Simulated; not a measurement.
**GaN (P6_3mc): Ba_Ga, q = 0**

How does the lattice of GaN (P6_3mc) respond to Ba_Ga at charge 0, and which states lie at the filling edge? The model is a cell of 72 host atoms with 1 Ga taken out and 1 Ba put in.

Method: plane-wave PAW DFT, r2SCAN; relaxation and single points of a defect supercell.

**1. Starting point**

The cell holds 72 atoms: 35 Ga, 36 N and 1 Ba. Its edges and angles: a = 9.550 Å, b = 9.550 Å, c = 10.368 Å, α = 90.0°, β = 90.0°, γ = 120.0°. It derives from GaN (space group P6_3mc). Nearest the centre at fractional (0.444, 0.556, 0.500): Ba34 at 0.00 Å, N11 at 1.95 Å, N43 at 1.95 Å, N35 at 1.95 Å, N40 at 1.95 Å, Ga13 at 3.18 Å, Ga41 at 3.18 Å, Ga9 at 3.18 Å.

Coordinates:

```xyz
72
Lattice="9.5498 0.0000 0.0000 -4.7749 8.2704 0.0000 0.0000 0.0000 10.3677" Properties=species:S:1:pos:R:3 pbc="T T T"
Ga    1.5916    0.9189    2.5873
Ga    0.0000    1.8379    5.1792
N     1.5916    0.9189    4.5405
N     0.0000    1.8379    1.9486
Ga    1.5916    0.9189    7.7711
Ga    0.0000    1.8379   10.3630
N     1.5916    0.9189    9.7243
N     0.0000    1.8379    7.1324
Ga    0.0000    3.6757    2.5873
Ga   -1.5916    4.5947    5.1792
N     0.0000    3.6757    4.5405
N    -1.5916    4.5947    1.9486
Ga    0.0000    3.6757    7.7711
Ga   -1.5916    4.5947   10.3630
N     0.0000    3.6757    9.7243
N    -1.5916    4.5947    7.1324
Ga   -1.5916    6.4325    2.5873
Ga   -3.1833    7.3515    5.1792
N    -1.5916    6.4325    4.5405
N    -3.1833    7.3515    1.9486
Ga   -1.5916    6.4325    7.7711
Ga   -3.1833    7.3515   10.3630
N    -1.5916    6.4325    9.7243
N    -3.1833    7.3515    7.1324
Ga    4.7749    0.9189    2.5873
Ga    3.1833    1.8379    5.1792
N     4.7749    0.9189    4.5405
N     3.1833    1.8379    1.9486
Ga    4.7749    0.9189    7.7711
Ga    3.1833    1.8379   10.3630
N     4.7749    0.9189    9.7243
N     3.1833    1.8379    7.1324
Ga    3.1833    3.6757    2.5873
Ba    1.5916    4.5947    5.1792
N     3.1833    3.6757    4.5405
N     1.5916    4.5947    1.9486
Ga    3.1833    3.6757    7.7711
Ga    1.5916    4.5947   10.3630
N     3.1833    3.6757    9.7243
N     1.5916    4.5947    7.1324
Ga    1.5916    6.4325    2.5873
Ga    0.0000    7.3515    5.1792
N     1.5916    6.4325    4.5405
N     0.0000    7.3515    1.9486
Ga    1.5916    6.4325    7.7711
Ga    0.0000    7.3515   10.3630
N     1.5916    6.4325    9.7243
N     0.0000    7.3515    7.1324
Ga    7.9582    0.9189    2.5873
Ga    6.3665    1.8379    5.1792
N     7.9582    0.9189    4.5405
N     6.3665    1.8379    1.9486
Ga    7.9582    0.9189    7.7711
Ga    6.3665    1.8379   10.3630
N     7.9582    0.9189    9.7243
N     6.3665    1.8379    7.1324
Ga    6.3665    3.6757    2.5873
Ga    4.7749    4.5947    5.1792
N     6.3665    3.6757    4.5405
N     4.7749    4.5947    1.9486
Ga    6.3665    3.6757    7.7711
Ga    4.7749    4.5947   10.3630
N     6.3665    3.6757    9.7243
N     4.7749    4.5947    7.1324
Ga    4.7749    6.4325    2.5873
Ga    3.1833    7.3515    5.1792
N     4.7749    6.4325    4.5405
N     3.1833    7.3515    1.9486
Ga    4.7749    6.4325    7.7711
Ga    3.1833    7.3515   10.3630
N     4.7749    6.4325    9.7243
N     3.1833    7.3515    7.1324
```

The host's dielectric constants go in as inputs: (5.83, 5.83, 6.02) for the electrons alone, (10.10, 10.10, 11.19) with the ions, computed on the host (DFPT, PBEsol, on the r2SCAN cell), and a cell off the functional's own equilibrium shifts the ionic part.

The cell's shortest repeat is 9.5 Å.

The run is spin-polarised, with the moment locked to 1 μB.

**2. Geometry, r2SCAN**

Each atom starts 0.05 Å or so off its site in a random direction: a symmetric start keeps its symmetry, and would miss off-centre moves and Jahn–Teller distortions. Forces are taken at one point at (¼, ¼, ¼). The electron count is odd, so at least one spin is unpaired; this run locks the moment at 1 μB.

q0_M1.relax/input.yaml reads:

```yaml
crystal:
  lattice:
    - [9.54981763, 0.0, 0.0]
    - [-4.77490882, 8.27038467, 0.0]
    - [0.0, 0.0, 10.36766323]
  atoms:
    - { symbol: Ga, position: [0.22222222, 0.11111111, 0.24955312] }
    - { symbol: Ga, position: [0.11111111, 0.22222222, 0.49955312] }
    - { symbol: "N", position: [0.22222222, 0.11111111, 0.43794688] }
    - { symbol: "N", position: [0.11111111, 0.22222222, 0.18794688] }
    - { symbol: Ga, position: [0.22222222, 0.11111111, 0.74955312] }
    - { symbol: Ga, position: [0.11111111, 0.22222222, 0.99955312] }
    - { symbol: "N", position: [0.22222222, 0.11111111, 0.93794688] }
    - { symbol: "N", position: [0.11111111, 0.22222222, 0.68794688] }
    - { symbol: Ga, position: [0.22222222, 0.44444444, 0.24955312] }
    - { symbol: Ga, position: [0.11111111, 0.55555556, 0.49955312] }
    - { symbol: "N", position: [0.22222222, 0.44444444, 0.43794688] }
    - { symbol: "N", position: [0.11111111, 0.55555556, 0.18794688] }
    - { symbol: Ga, position: [0.22222222, 0.44444444, 0.74955312] }
    - { symbol: Ga, position: [0.11111111, 0.55555556, 0.99955312] }
    - { symbol: "N", position: [0.22222222, 0.44444444, 0.93794688] }
    - { symbol: "N", position: [0.11111111, 0.55555556, 0.68794688] }
    - { symbol: Ga, position: [0.22222222, 0.77777778, 0.24955312] }
    - { symbol: Ga, position: [0.11111111, 0.88888889, 0.49955312] }
    - { symbol: "N", position: [0.22222222, 0.77777778, 0.43794688] }
    - { symbol: "N", position: [0.11111111, 0.88888889, 0.18794688] }
    - { symbol: Ga, position: [0.22222222, 0.77777778, 0.74955312] }
    - { symbol: Ga, position: [0.11111111, 0.88888889, 0.99955312] }
    - { symbol: "N", position: [0.22222222, 0.77777778, 0.93794688] }
    - { symbol: "N", position: [0.11111111, 0.88888889, 0.68794688] }
    - { symbol: Ga, position: [0.55555556, 0.11111111, 0.24955312] }
    - { symbol: Ga, position: [0.44444444, 0.22222222, 0.49955312] }
    - { symbol: "N", position: [0.55555556, 0.11111111, 0.43794688] }
    - { symbol: "N", position: [0.44444444, 0.22222222, 0.18794688] }
    - { symbol: Ga, position: [0.55555556, 0.11111111, 0.74955312] }
    - { symbol: Ga, position: [0.44444444, 0.22222222, 0.99955312] }
    - { symbol: "N", position: [0.55555556, 0.11111111, 0.93794688] }
    - { symbol: "N", position: [0.44444444, 0.22222222, 0.68794688] }
    - { symbol: Ga, position: [0.55555556, 0.44444444, 0.24955312] }
    - { symbol: Ba, position: [0.44444444, 0.55555556, 0.49955312] }
    - { symbol: "N", position: [0.55555556, 0.44444444, 0.43794688] }
    - { symbol: "N", position: [0.44444444, 0.55555556, 0.18794688] }
    - { symbol: Ga, position: [0.55555556, 0.44444444, 0.74955312] }
    - { symbol: Ga, position: [0.44444444, 0.55555556, 0.99955312] }
    - { symbol: "N", position: [0.55555556, 0.44444444, 0.93794688] }
    - { symbol: "N", position: [0.44444444, 0.55555556, 0.68794688] }
    - { symbol: Ga, position: [0.55555556, 0.77777778, 0.24955312] }
    - { symbol: Ga, position: [0.44444444, 0.88888889, 0.49955312] }
    - { symbol: "N", position: [0.55555556, 0.77777778, 0.43794688] }
    - { symbol: "N", position: [0.44444444, 0.88888889, 0.18794688] }
    - { symbol: Ga, position: [0.55555556, 0.77777778, 0.74955312] }
    - { symbol: Ga, position: [0.44444444, 0.88888889, 0.99955312] }
    - { symbol: "N", position: [0.55555556, 0.77777778, 0.93794688] }
    - { symbol: "N", position: [0.44444444, 0.88888889, 0.68794688] }
    - { symbol: Ga, position: [0.88888889, 0.11111111, 0.24955312] }
    - { symbol: Ga, position: [0.77777778, 0.22222222, 0.49955312] }
    - { symbol: "N", position: [0.88888889, 0.11111111, 0.43794688] }
    - { symbol: "N", position: [0.77777778, 0.22222222, 0.18794688] }
    - { symbol: Ga, position: [0.88888889, 0.11111111, 0.74955312] }
    - { symbol: Ga, position: [0.77777778, 0.22222222, 0.99955312] }
    - { symbol: "N", position: [0.88888889, 0.11111111, 0.93794688] }
    - { symbol: "N", position: [0.77777778, 0.22222222, 0.68794688] }
    - { symbol: Ga, position: [0.88888889, 0.44444444, 0.24955312] }
    - { symbol: Ga, position: [0.77777778, 0.55555556, 0.49955312] }
    - { symbol: "N", position: [0.88888889, 0.44444444, 0.43794688] }
    - { symbol: "N", position: [0.77777778, 0.55555556, 0.18794688] }
    - { symbol: Ga, position: [0.88888889, 0.44444444, 0.74955312] }
    - { symbol: Ga, position: [0.77777778, 0.55555556, 0.99955312] }
    - { symbol: "N", position: [0.88888889, 0.44444444, 0.93794688] }
    - { symbol: "N", position: [0.77777778, 0.55555556, 0.68794688] }
    - { symbol: Ga, position: [0.88888889, 0.77777778, 0.24955312] }
    - { symbol: Ga, position: [0.77777778, 0.88888889, 0.49955312] }
    - { symbol: "N", position: [0.88888889, 0.77777778, 0.43794688] }
    - { symbol: "N", position: [0.77777778, 0.88888889, 0.18794688] }
    - { symbol: Ga, position: [0.88888889, 0.77777778, 0.74955312] }
    - { symbol: Ga, position: [0.77777778, 0.88888889, 0.99955312] }
    - { symbol: "N", position: [0.88888889, 0.77777778, 0.93794688] }
    - { symbol: "N", position: [0.77777778, 0.88888889, 0.68794688] }
  host:
    repeats: [3, 3, 2]
    atoms:
      - { symbol: Ga, position: [0.66666667, 0.33333333, 0.49910624] }
      - { symbol: Ga, position: [0.33333333, 0.66666667, 0.99910624] }
      - { symbol: "N", position: [0.66666667, 0.33333333, 0.87589376] }
      - { symbol: "N", position: [0.33333333, 0.66666667, 0.37589376] }
basis:
  ecutwfc: 500
  xc_grid: 2
hamiltonian:
  xc: r2scan
  pseudopotentials: { kind: paw, paw: { folder: soft_1 } }
kpoints:
  mp_grid: { grid: [1, 1, 1], shift: [0.25, 0.25, 0.25] }
magnetization:
  spin_polarized: true
  initial_magnetization: 1
  spin_locking: { lock_magnetization: hard }
scf:
  occupations: { method: fixed }
  max_iter: 60
output:
  forces: true
  charged_corrections:
    epsilon: [5.83, 5.83, 6.02]
    static_epsilon: [10.1, 10.1, 11.19]
    defect_position: [0.444444, 0.555556, 0.499553]
relax:
  f_tol: 0.02
  max_steps: 80
  random_displacement: { amplitude: 0.05, seed: 5733 }
checkpoint:
  write: "../q0_M1.relax.run"
  compress: false
  write_wavefunctions: true
  write_every: 100000
```

The run is started by

```
$ dft run input.yaml --threads 4 --pin off --max-ram 15073MiB --backend cpu --events-out ev --progress --plain --runs-dir out
```

Numbers of over 12 decimals in the logs are rounded to 6 here.

What it wrote:

```text
[... repeated set-up lines and file paths are left out, and long positions are rounded to six places ...]
Warning: This run holds its total moment fixed (magnetization.spin_locking.lock_magnetization: hard) and mixes its density by anderson or broyden (scf.mixing.algorithm, typed or taken by auto). [...]
Engine: dft, aarch64-unknown-linux-gnu
Pseudopotentials: kind: paw
Pseudopotential: Ga, paw, valence charge 13, recommended cutoff 500 eV (meta_gga), soft_1/Ga.paw
Pseudopotential: N, paw, valence charge 5, recommended cutoff 500 eV (meta_gga), soft_1/N.paw
Pseudopotential: Ba, paw, valence charge 10, recommended cutoff 500 eV (meta_gga), soft_1/Ba.paw
Functional definition: r2SCAN
  parameter k0 = 0.174
  parameter k1 = 0.065
  parameter a1 = 4.9479
  exchange = r2scan_x(k0 = k0, k1 = k1, a1 = a1)
  correlation = r2scan_c
Crystal: 72 atoms, lattice volume = 818.845 Å³
Basis set: ecut = 500 eV, 20899 PW (Γ), exchange–correlation on 144×144×160 points (8 copies of the dense FFT grid, shifted against one another)
Bands: 395, of which v1, the nominal top of the filled ones, is band 323 counted from 1 (322 counted from 0)
Symmetry: 1 space group operations
k-points: 1
Non-local potential: Ga, projectors of the file, l = 0: 2, l = 1: 2, l = 2: 3, l = 3: 1
Non-local potential: N, projectors of the file, l = 0: 2, l = 1: 2, l = 2: 1
Non-local potential: Ba, projectors of the file, l = 0: 3, l = 1: 2, l = 2: 2, l = 3: 2
PAW form: soft (Blöchl's): semilocal exchange-correlation on the pseudo side does not see the compensation charge
PAW frozen core: Ga, regenerated for the run's functional (the file was generated under x = pbe(κ = 0.804, μ = 0.219515), c = pbe(β = 0.066725))
PAW frozen core: N, regenerated for the run's functional (the file was generated under x = pbe(κ = 0.804, μ = 0.219515), c = pbe(β = 0.066725))
PAW frozen core: Ba, regenerated for the run's functional (the file was generated under x = pbe(κ = 0.804, μ = 0.219515), c = pbe(β = 0.066725))
PAW one-centre angular grid: Ga, 590 points (default); XC on 160 Gauss nodes
PAW one-centre angular grid: N, 302 points (default); XC on 160 Gauss nodes
PAW one-centre angular grid: Ba, 302 points (default); XC on 160 Gauss nodes
Initial density: superposition of atomic densities (chi_scale 0.1, normalization cell, long waves kept (reshape's long-wave potential 0.17 eV rms))
Starting moments: Σ|m| = 1 μB on 72 of 72 sites
Initial wavefunctions: pseudopotential atomic-orbital guess
Functional: x = r2scan, c = r2scan; τ floored in thin density (d = 2e-4 eV/Å³)
SCF iter   1: F=—  HF=-152536.684924 eV  |F-HF|=—  |Δ(HF+E_count)|=         —  Δρ=5.96e-2 (↑5.91e-2 ↓5.96e-2)  dr2=1.30e2  dr2_τ=2.87e0  dr2_m=4.82e-2  M=1.000 μB ∫|m|=1.043 μB  β_m=1.20  ethr=3.10e-3  ⟨swp⟩=4.0  Hψ=2298  notcnv=0  defer=140
preconditioner: auto → Resta (q_TF=auto, 2.622 Å⁻¹)  ε∞=4.5  [insulator: Δε(μ)=0.099 eV  Ē_g=17.591 eV  n_scr=236 (ndim 8)  ℏωp=33.0 eV  f_vac=0.000  ε∞_Penn≈4.5]
spin=Collinear: Resta preconditioning applied to the charge; magnetization (m = ρ↑ − ρ↓) channel mixes plain (no charge-response kernel on spin).
SCF iter   2: F=—  HF=-152515.858190 eV  |F-HF|=—  |Δ(HF+E_count)|=    2.08e1  Δρ=3.80e-2 (↑3.80e-2 ↓3.75e-2)  dr2=4.31e1  dr2_τ=1.78e-1  dr2_m=1.55e-1  M=1.000 μB ∫|m|=1.303 μB  β_m=1.20  ethr=3.10e-3  ⟨swp⟩=3.0  Hψ=1518  notcnv=0  defer=141  κ⁻¹=1.0e0(r=1)
SCF iter   3: F=—  HF=-152511.134728 eV  |F-HF|=—  |Δ(HF+E_count)|=    4.72e0  Δρ=1.81e-2 (↑1.81e-2 ↓1.81e-2)  dr2=6.90e0  dr2_τ=4.74e-2  dr2_m=9.72e-2  M=1.000 μB ∫|m|=1.369 μB  β_m=1.20  ethr=3.10e-3  ⟨swp⟩=2.5  Hψ=1518  notcnv=0  defer=138  κ⁻¹=9.6e-2(r=2)
SCF iter   4: F=—  HF=-152511.126061 eV  |F-HF|=—  |Δ(HF+E_count)|=   8.67e-3  Δρ=1.04e-2 (↑1.04e-2 ↓1.02e-2)  dr2=2.03e0  dr2_τ=1.93e-2  dr2_m=4.57e-3  M=1.000 μB ∫|m|=1.211 μB  β_m=1.20  ethr=1.07e-3  ⟨swp⟩=2.0  Hψ=879  notcnv=0  defer=138  κ⁻¹=1.4e-2(r=3)
SCF iter   5: F=—  HF=-152511.054013 eV  |F-HF|=—  |Δ(HF+E_count)|=   7.20e-2  Δρ=3.50e-3 (↑3.41e-3 ↓3.50e-3)  dr2=2.96e-1  dr2_τ=3.18e-3  dr2_m=3.75e-3  M=1.000 μB ∫|m|=1.160 μB  β_m=1.20  ethr=3.15e-4  ⟨swp⟩=2.5  Hψ=1096  notcnv=0  defer=141  κ⁻¹=3.4e-3(r=4)
SCF iter   6: F=—  HF=-152511.085639 eV  |F-HF|=—  |Δ(HF+E_count)|=   3.16e-2  Δρ=1.81e-3 (↑1.81e-3 ↓1.78e-3)  dr2=7.95e-2  dr2_τ=5.33e-4  dr2_m=9.83e-4  M=1.000 μB ∫|m|=1.149 μB  β_m=1.20  ethr=4.59e-5  ⟨swp⟩=2.0  Hψ=1192  notcnv=0  defer=141  κ⁻¹=6.1e-4(r=5)
SCF iter   7: F=—  HF=-152511.111349 eV  |F-HF|=—  |Δ(HF+E_count)|=   2.57e-2  Δρ=1.10e-3 (↑1.09e-3 ↓1.10e-3)  dr2=2.14e-2  dr2_τ=1.40e-4  dr2_m=4.30e-4  M=1.000 μB ∫|m|=1.163 μB  β_m=1.20  ethr=1.23e-5  ⟨swp⟩=3.0  Hψ=1309  notcnv=0  defer=141  κ⁻¹=1.7e-4(r=6)
SCF iter   8: F=—  HF=-152511.120301 eV  |F-HF|=—  |Δ(HF+E_count)|=   8.95e-3  Δρ=5.42e-4 (↑5.42e-4 ↓5.32e-4)  dr2=4.59e-3  dr2_τ=3.37e-5  dr2_m=5.37e-5  M=1.000 μB ∫|m|=1.156 μB  β_m=1.20  ethr=3.32e-6  ⟨swp⟩=2.0  Hψ=1307  notcnv=0  defer=141  κ⁻¹=4.9e-5(r=7)
SCF iter   9: F=—  HF=-152511.121956 eV  |F-HF|=—  |Δ(HF+E_count)|=   1.66e-3  Δρ=2.25e-4 (↑2.20e-4 ↓2.25e-4)  dr2=9.83e-4  dr2_τ=4.60e-6  dr2_m=1.78e-5  M=1.000 μB ∫|m|=1.151 μB  β_m=1.20  ethr=7.11e-7  ⟨swp⟩=2.0  Hψ=1304  notcnv=0  defer=141  κ⁻¹=9.1e-6(r=8)
[...]
relax step   9: F+E_penalty+E_count = -152520.83626871 eV  Δ(F+E_penalty+E_count) = -2.115e-2 eV  max|allowed force component| = 6.799e-2 eV/Å  Δτ_max = 0.0602 Å  (14 SCF iters, accepted)
relax step  10: F+E_penalty+E_count = -152520.84089664 eV  Δ(F+E_penalty+E_count) = -4.628e-3 eV  max|allowed force component| = 1.426e-1 eV/Å  Δτ_max = 0.0750 Å  (12 SCF iters, dr2 threshold 8.69e-7 eV, accepted)
relax step  11: F+E_penalty+E_count = -152520.84383852 eV  Δ(F+E_penalty+E_count) = -2.942e-3 eV  max|allowed force component| = 4.691e-2 eV/Å  Δτ_max = 0.0221 Å  (9 SCF iters, dr2 threshold 3.82e-6 eV, accepted)
relax step  12: F+E_penalty+E_count = -152520.84429098 eV  Δ(F+E_penalty+E_count) = -4.525e-4 eV  max|allowed force component| = 4.405e-2 eV/Å  Δτ_max = 0.0113 Å  (11 SCF iters, accepted)
[...]
relax step  13: F+E_penalty+E_count = -152520.84471560 eV  Δ(F+E_penalty+E_count) = -4.246e-4 eV  max|allowed force component| = 1.119e-2 eV/Å  Δτ_max = 0.0121 Å  (10 SCF iters, accepted)
NSCF: frozen V_eff on 1 k-points
the band table was solved once a step of the walk had ended and its energy, with any forces and stress, was formed, with the checks that follow a solve (3024 applications of the Hamiltonian). They found nothing against the state; [...]
iter 1 solved again at ethr=3.63e-12 eV; its pass at ethr=3.10e-3 eV (dr2=2.34e-8 eV) is discarded
SCF iter   1: F=—  HF=-152520.844716 eV  |F-HF|=—  |Δ(HF+E_count)|=         —  Δρ=1.17e-6 (↑1.07e-6 ↓1.17e-6)  dr2=2.34e-8  dr2_τ=3.47e-10  dr2_m=7.67e-10  M=1.000 μB ∫|m|=1.202 μB  β_m=1.20  ethr=3.63e-12  ⟨swp⟩=3.0  Hψ=2863  notcnv=0
SCF iter   2: F=-152520.844716 eV  HF=-152520.844716 eV  |F-HF|=1.42e-8  |Δ(HF+E_count)|=   1.52e-8  Δρ=8.74e-7 (↑8.20e-7 ↓8.74e-7)  dr2=1.48e-8  dr2_τ=1.35e-10  dr2_m=7.16e-11  M=1.000 μB ∫|m|=1.202 μB  ethr=3.63e-12  ⟨swp⟩=2.5  Hψ=1446  notcnv=0
SCF 14 converged in 2 iterations: F = -152520.844716 eV  dr2 = 1.48e-8
NSCF: frozen V_eff on 1 k-points
the band table was solved once a step of the walk had ended and its energy, with any forces and stress, was formed, with the checks that follow a solve (2209 applications of the Hamiltonian). They found nothing against the state; [...]
SCF converged after 2 iterations
Stability not checked: this state was not tested for a lower state beside it, because the mixer in use, unlike msr1, does not test its closes by its own steps (another_mixer; see scf.mixing.algorithm and scf.lower_state_search)
Magnetization: 1.0000 μB (323.0000 up, 322.0000 down)
Absolute magnetization: 1.2038 μB (∫|ρ↑−ρ↓|, with the PAW one-centre terms)
Spin contamination: 0.0068 ħ² per cell (⟨S²⟩ above its minimum at these occupations)
Per-site moments (μB) at R_I (Å): [(1.2670776034463516e-7, 0.796949), (0.000546, 0.779574), (0.00103179, 0.800174), [... 69 left out ...]
Free energy (F): -152520.844716 eV
Harris-Foulkes:  -152520.844716 eV  (|F-HF|=1.42e-8)
Internal energy: -152520.844716 eV  (E = F + TS)
E sigma→0 (E₀):  -152520.844716 eV
Fermi energy:    10.191245 (↑ 10.022855, ↓ 10.191245) eV
--- Per-component energies (eV) ---
  E_band       = -359.064831
  E_kinetic    = 8736.594932
  E_local      = -50507.231598  (includes V_loc(G=0)·N_el)
  E_nonlocal   = -1723.840047
  E_hartree    = 31942.437698
  E_xc         = -4309.196613
  E_vxc        = -5139.546953  (∫ρ·V_xc dr)
  E_paw        = -80306.492465  (= ΣΔE_a)
  E_vpaw       = -15889.387729  (= ΣTr[D̂ρ^β])
  E_aug_tail   = 0.000891  (compensation charges beyond the density's cutoff)
  E_vtau       = 279.470985  (kinetic-family band-sum trace: ∫τ·v_τ [+ j·A + Jᵃ·Aᵃ] dr)
  E_ewald      = -56329.266313
  E_core_change = -23.851201  (= ΣΔE_core)
  E_smearing   = -0.000000  (= −TS)
  E_closure    = 0.000000  (closes the sum)
  Σ components = -152520.844716   (vs F -152520.844716, Δ=0.00e0)
--- Forces (eV/Å), atoms counted from 1 ---
  atom   1  Ga    -0.00033902     0.00003748    -0.00185091
  atom   2  Ga    -0.00559753    -0.00686577    -0.00112532
  [... 6 atoms left out ...]
  atom   9  Ga     0.00329856    -0.00007516    -0.00108661
  [... 1 atom left out ...]
  atom  11  N      0.00200595     0.00249276     0.00306151
  [... 1 atom left out ...]
  atom  13  Ga    -0.00025312    -0.00032545     0.00048032
  [... 19 atoms left out ...]
  atom  33  Ga    -0.00348076     0.00291259     0.00229686
  atom  34  Ba    -0.00284844     0.00217438    -0.00064577
  atom  35  N      0.00386407    -0.00451551     0.00189314
  [... 4 atoms left out ...]
  atom  40  N     -0.00418116     0.00187732     0.00063017
  atom  41  Ga     0.00342075    -0.00188202     0.00214375
  [... 1 atom left out ...]
  atom  43  N     -0.00431828    -0.00227807     0.00830455
  [... 1 atom left out ...]
  atom  45  Ga     0.00286152     0.00006822     0.00082222
  [... 27 atoms left out ...]
  max |Σ_I F_I| component: 3.65e-3 eV/Å
--- Band table (eV) ---
  k-point 0 ↑: bands = ["-16.0158", "-6.9692", "-6.8371", "-6.6860", [... 387 left out ...] "18.9107", "18.9710", "19.0502", "19.1073"]
  k-point 0 ↓: bands = ["-15.9443", "-6.9068", "-6.7438", "-6.6695", [... 387 left out ...] "18.9309", "18.9894", "19.0708", "19.1244"]
--- Relaxed structure (13 steps of the walk, 11 accepted, 0 SCFs on fresh bases) ---
  F+E_penalty+E_count = -152520.84471560 eV   max|allowed force component| = 1.119e-2 eV/Å
  atoms:
    - { symbol: Ga, position: [0.222521, 0.111322, 0.249512] }
    - { symbol: Ga, position: [0.105652, 0.221155, 0.499819] }
    [... 6 atoms left out ...]
    - { symbol: Ga, position: [0.216228, 0.442019, 0.244415] }
    [... 1 atom left out ...]
    - { symbol: N, position: [0.182092, 0.427280, 0.425052] }
    [... 1 atom left out ...]
    - { symbol: Ga, position: [0.218132, 0.444320, 0.760136] }
    [... 19 atoms left out ...]
    - { symbol: Ga, position: [0.561565, 0.439188, 0.235961] }
    - { symbol: Ba, position: [0.456394, 0.543726, 0.499079] }
    - { symbol: N, position: [0.589290, 0.411554, 0.417539] }
    [... 4 atoms left out ...]
    - { symbol: N, position: [0.443238, 0.557590, 0.732076] }
    - { symbol: Ga, position: [0.558627, 0.784384, 0.244518] }
    [... 1 atom left out ...]
    - { symbol: N, position: [0.573330, 0.818186, 0.425130] }
    [... 1 atom left out ...]
    - { symbol: Ga, position: [0.556464, 0.782661, 0.760063] }
    [... 27 atoms left out ...]
```

The job ended after 23 min (4 threads of Arm Neoverse V1, shared host; peak memory 4.9 GiB; 90 min of CPU time).

(Continued in part 2 of 2.)

[Logs are printed without paths, hosts, clocks, repeated set-up lines and the standing remarks that a program may print on its own settings, such as how far it seeks lower states.]

[Hosts, paths, dates, database ids (printed as entryN), source tags and the programs' standing remarks are cut or masked in the printed files.]

[A defect's name tells the site on which it was built; relaxed atoms can leave that site.]

[For some hosts the program warned that the k-mesh of the response run may be too coarse for force constants and the static dielectric constant; such warnings are not shown here.]
